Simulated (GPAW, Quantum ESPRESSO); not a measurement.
# NiSe (Sederholmite, P6_3/mmc): the Ni K absorption edge, part 2 of 4

Aim: the Ni K edge of NiSe (Sederholmite, P6_3/mmc) by two routes, a Lanczos recursion (XSpectra) and a sum over empty bands (GPAW), to see which features are robust.

Quantum ESPRESSO 7.5 and GPAW 26.7.0; core-hole supercells, plane-wave PAW LDA.

So far. Step 2 (The field without a hole (Quantum ESPRESSO)): The mesh shows no gap, so the system is treated as a metal and the core electron is put at the Fermi level (neutral cell). Step 3 (Spectrum without a core hole, Ni atom 3 (Quantum …): Main maxima below 30 eV (height): 0.5 eV (0.23), 7.4 eV (1.39), 13.1 eV (1.27), 16.0 eV (1.36), 21.2 eV (1.31) and 25.9 eV (1.28). A K edge sees empty p states, which here mix into the lowest empty bands, so that weight starts at the zero.

### Step 5. The atom with a core hole (Quantum ESPRESSO)

Level of this step: all-electron atom with a core hole and its PAW potential, LDA, scalar-relativistic (Quantum ESPRESSO).

The final state has one core electron fewer, so a PAW data set is made for an atom with that hole.

File Ni.lda-n-kjpaw-1sch.ld1.in:

```
&input
   title='Ni', zed=28., rel=1, iswitch=3, dft='PZ',
   config='1s1 2s2 2p6 3s2 3p6 4s2 4p0 3d9'
/
&inputp
   file_pseudopw='Ni.lda-n-kjpaw-1sch.UPF', author='',
   lpaw=.true.,
   pseudotype=3,
   lloc=-1,
   rcloc=2.1,
   which_augfun='PSQ',
   rmatch_augfun_nc=.true.,
   nlcc=.true.,
   new_core_ps=.true.,
   rcore=1.0,
   tm=.true.,
   zval=11,
   lgipaw_reconstruction=.true., use_paw_as_gipaw=.true.
/
6
4S  1  0  2.00  0.00  1.30  2.20  0.0
4S  1  0  0.00  6.30  1.30  2.20  0.0
4P  2  1  0.00  0.00  1.30  2.20  0.0
4P  2  1  0.00  6.50  1.30  2.20  0.0
3D  3  2  9.00  0.00  1.30  1.80  0.0
3D  3  2  0.00  -0.40  1.30  1.80  0.0
```

Run with:

```
$ ld1.x < Ni.lda-n-kjpaw-1sch.ld1.in > Ni.lda-n-kjpaw-1sch.ld1.out
```

The log of the run:

```text
     [... banner and references ...]
PAW data will be used for GIPAW calculation
     --------------------------- All-electron run ----------------------------

     Ni
     scalar relativistic calculation

     atomic number is 28.00
     dft =PZ   lsd =0 sic =0 latt =0  beta=0.20 tr2=1.0E-14
     Exchange-correlation= PZ
                           (   1   1   0   0   0   0   0)
     mesh =1195 r(mesh) =  98.77016 a.u. xmin = -7.00 dx = 0.01250
     1 Ry =  13.60569312 eV, c = 137.03599908

     n l     nl                  e(Ry)          e(Ha)          e(eV)
     1 0     1S 1( 1.00)      -625.5175      -312.7587     -8510.5985
     2 0     2S 1( 2.00)       -76.5321       -38.2661     -1041.2727
     2 1     2P 1( 6.00)       -67.5828       -33.7914      -919.5115
[...]
final scf error:  6.0E-15 reached in  25 iterations

     Etot =   -2422.963619 Ry,   -1211.481809 Ha,  -32966.099443 eV

     Ekin =    2449.761399 Ry,    1224.880700 Ha,   33330.701820 eV
     Encl =   -5980.498563 Ry,   -2990.249281 Ha,  -81368.828166 eV
     Eh   =    1215.055174 Ry,     607.527587 Ha,   16531.667824 eV
     Exc  =    -107.281629 Ry,     -53.640814 Ha,   -1459.640922 eV

     normalization and overlap integrals

     s(1S/1S) =  1.000000  <r> =   0.0536  <r2> =    0.0039  r(max) =   0.0353
     s(1S/2S) = -0.003855
     s(1S/3S) = -0.001432
     s(1S/4S) = -0.000346
     s(2S/2S) =  1.000000  <r> =   0.2391  <r2> =    0.0674  r(max) =   0.2004
[...]
s(2P/2P) =  1.000000  <r> =   0.2074  <r2> =    0.0527  r(max) =   0.1581
     s(2P/3P) = -0.000683
     s(2P/4P) = -0.000103
     s(3S/3S) =  1.000000  <r> =   0.7205  <r2> =    0.6004  r(max) =   0.6174
[...]
Ekin =    2449.761399 Ry,    1224.880700 Ha,   33330.701820 eV
     Encl =   -5980.498563 Ry,   -2990.249281 Ha,  -81368.828166 eV
     Eh   =    1215.055174 Ry,     607.527587 Ha,   16531.667824 eV
     Exc  =    -107.281629 Ry,     -53.640814 Ha,   -1459.640922 eV

     normalization and overlap integrals

[...]
s(2S/4S) = -0.000199
     s(2P/2P) =  1.000000  <r> =   0.2074  <r2> =    0.0527  r(max) =   0.1581
     s(2P/3P) = -0.000683
     s(2P/4P) = -0.000103
     s(3S/3S) =  1.000000  <r> =   0.7205  <r2> =    0.6004  r(max) =   0.6174
     s(3S/4S) = -0.000116
     s(3P/3P) =  1.000000  <r> =   0.7471  <r2> =    0.6603  r(max) =   0.6174
     s(3P/4P) = -0.000063
     s(4S/4S) =  1.000000  <r> =   2.7447  <r2> =    8.8232  r(max) =   2.1821
     s(4P/4P) =  1.000000  <r> =   4.1575  <r2> =   21.0528  r(max) =   3.0966
     s(3D/3D) =  1.000000  <r> =   0.9526  <r2> =    1.2323  r(max) =   0.5947

     ------------------------ End of All-electron run ------------------------

     ---------------------- Testing the pseudopotential ----------------------

     Ni
     scalar relativistic calculation

     atomic number is 28.00   valence charge is 11.00
     dft = SLA  PZ   NOGX NOGC   lsd =0 sic =0 latt =0  beta=0.20 tr2=1.0E-14
     mesh =1195 r(mesh) =  98.77016 xmin = -7.00 dx = 0.01250

     n l     nl             e AE (Ry)        e PS (Ry)    De AE-PS (Ry)
[...]
2 1     4P   1( 0.00)       -0.09875       -0.09875        0.00000
     3 2     3D   1( 9.00)       -0.74339       -0.74340        0.00000

     eps = 1.6E-15  iter =  4

     Etot =   -2422.963619 Ry,   -1211.481809 Ha,  -32966.099443 eV
     Etotps =  -185.637683 Ry,     -92.818842 Ha,   -2525.729353 eV

     Ekin =     187.049430 Ry,      93.524715 Ha,    2544.937146 eV
     Encl =    -362.496068 Ry,    -181.248034 Ha,   -4932.010263 eV
     Ehrt =      97.090578 Ry,      48.545289 Ha,    1320.984613 eV
     Ecxc =    -107.281624 Ry,     -53.640812 Ha,   -1459.640849 eV
     (Ecc =     -20.644917 Ry,     -10.322458 Ha,    -280.888400 eV)

     ---------------------- End of pseudopotential test ----------------------
```

Run time: 0.74 s. Hardware: 1 MPI rank of Arm Neoverse V1, shared host; peak memory 0.13 GiB.

Removing the core electron and adding it to the valence shell costs the free atom 8342.3 eV.

### Step 6. Supercell with XCH, Ni atom 3 (Quantum ESPRESSO)

The holes are 6.3 Å apart. The excited electron is kept in the cell, where it fills the lowest empty states and screens the hole.

File scf.in:

```
&control
   calculation='scf', prefix='x', pseudo_dir='../pp', outdir='tmp', tprnfor=.true.
/
&system
   ibrav=0, nat=12, ntyp=4, nbnd=60
   ecutwfc=47, ecutrho=270
   occupations='smearing', smearing='mv', degauss=0.015
   nspin=2
   starting_magnetization(2)=0.20
   starting_magnetization(3)=0.20
   starting_magnetization(4)=-0.20
/
&electrons
   conv_thr=1.2e-07, electron_maxstep=120
   mixing_beta=0.3, mixing_mode='local-TF'
/
ATOMIC_SPECIES
Se 1.0 Se.lda-n-kjpaw.UPF
Ni0 1.0 Ni.lda-n-kjpaw-1sch.UPF
Ni 1.0 Ni.lda-n-kjpaw.UPF
Ni2 1.0 Ni.lda-n-kjpaw.UPF
CELL_PARAMETERS angstrom
  -5.49195000 3.17077881 0.00000000
  -5.49195000 -3.17077881 0.00000000
  3.66130000 0.00000000 5.35620000
ATOMIC_POSITIONS crystal
Se   0.25000000 0.91666667 0.75000000
Se   0.58333333 0.25000000 0.75000000
Se   0.91666667 0.58333333 0.75000000
Se   0.41666667 0.75000000 0.25000000
Se   0.75000000 0.08333333 0.25000000
Se   0.08333333 0.41666667 0.25000000
Ni0  0.16666667 0.16666667 0.50000000
Ni   0.50000000 0.50000000 0.50000000
Ni   0.83333333 0.83333333 0.50000000
Ni2  0.00000000 0.00000000 0.00000000
Ni2  0.33333333 0.33333333 0.00000000
Ni2  0.66666667 0.66666667 0.00000000
K_POINTS automatic
5 5 5 0 0 0
```

Run with:

```
$ OMP_NUM_THREADS=1 mpirun --oversubscribe --bind-to none -np 4 pw.x -nk 4 -in scf.in > scf.out
```

The log of the run:

```text
     [... banner and references ...]
[banner, memory and clock lines left out]
using ibrav=0 with symmetry is DISCOURAGED, use correct ibrav instead

     G-vector sticks info

     bravais-lattice index     =            0
     lattice parameter (alat)  =      11.9838  a.u.
     unit-cell volume          =    1258.8556 (a.u.)^3
     number of atoms/cell      =           12
     number of atomic types    =            4
     number of electrons       =        97.00
     number of Kohn-Sham states=           60
     kinetic-energy cutoff     =      47.0000  Ry
     charge density cutoff     =     270.0000  Ry
     scf convergence threshold =      1.2E-07
     mixing beta               =       0.3000
     number of iterations used =            8  local-TF  mixing
     Exchange-correlation= SLA  PZ   NOGX NOGC
                           (   1   1   0   0   0   0   0)

     celldm(1)=  11.983807  celldm(2)=   0.000000  celldm(3)=   0.000000
     celldm(4)=   0.000000  celldm(5)=   0.000000  celldm(6)=   0.000000

     crystal axes: (cart. coord. in units of alat)
               a(1) = (  -0.866025   0.500000   0.000000 )
               a(2) = (  -0.866025  -0.500000   0.000000 )
               a(3) = (   0.577350   0.000000   0.844619 )

     reciprocal axes: (cart. coord. in units 2 pi/alat)
               b(1) = ( -0.577350  1.000000  0.394655 )
               b(2) = ( -0.577350 -1.000000  0.394655 )
               b(3) = (  0.000000  0.000000  1.183966 )

     PseudoPot. #1 for Se:     Pseudo is Projector augmented-wave + core cor, Zval =  6.0

[...]
3.7929   4.2681   4.2681   4.2824   4.2824   5.2228   5.2343   5.6828
     5.6828   6.3395   6.3395   6.5858   6.5858   6.8774   7.2443   7.2443
     7.8121   7.9161   7.9161   8.2776   8.2776   8.3257   8.5725   8.5725
     8.5958   8.5958   8.6261   8.8217   8.9210   8.9210   8.9263   8.9263
     9.0435   9.0435   9.1196   9.1196   9.2550   9.2550   9.9371  10.3144
    11.0962  11.0962  11.3388  11.3388  11.7506  11.7506  13.2116  13.3672
    14.6628  14.8258  16.5060  16.5069

     [... bands of 45 further k-points ...]

     the Fermi energy is    10.3333 ev

!    total energy              =   -2187.73585664 Ry
     total all-electron energy =    -46730.527686 Ry
     estimated scf accuracy    <       0.00000006 Ry
     smearing contrib. (-TS)   =      -0.00119062 Ry
     internal energy E=F+TS    =   -2187.73466602 Ry

     The total energy is F=E-TS. E is the sum of the following terms:
     one-electron contribution =    -161.47943077 Ry
     hartree contribution      =     191.19067427 Ry
     xc contribution           =    -288.34830245 Ry
     ewald contribution        =    -484.11797863 Ry
     one-center paw contrib.   =   -1444.97962844 Ry

     total magnetization       =     0.00 Bohr mag/cell
     absolute magnetization    =     0.00 Bohr mag/cell

     convergence has been achieved in  15 iterations

     Forces acting on atoms (cartesian axes, Ry/au):

     atom    1 type  1   force =     0.01641718    0.00837502    0.01201901
     atom    2 type  1   force =    -0.01546157    0.01003019    0.01201901
     atom    3 type  1   force =    -0.00095561   -0.01840520    0.01201901
[...]
atom   11 type  4   force =     0.00000000    0.00000000    0.00003497
     atom   12 type  4   force =     0.00000000    0.00000000    0.00000000

     Total force =     0.053907     Total SCF correction =     0.000070

     XML data file, charge density, pseudopotentials, collected wavefunctions
```

It took 3.7 min on 4 MPI ranks; peak memory 0.34 GiB.

Energy with the hole: -635801.219 eV, cores included.

[end of part 2 of 4]

[Banner, clock and machine lines of the logs are left out without a mark of their own.]

[Logs are printed without paths, hosts, clocks, repeated set-up lines and the standing remarks that a program may print on its own settings, such as how far it seeks lower states.]

[Hosts, paths, dates, database ids (printed as entryN), source tags and the programs' standing remarks are cut or masked in the printed files.]

[Lists of maxima count a maximum above −3 eV only where it reaches 4 % of the highest in the window and stands out from its surroundings by 2 % of it (1.5 % where it reaches 55 %); shoulders and weaker maxima are passed over, and of the rest the first, up to two pre-edge ones and the few strongest are named.]
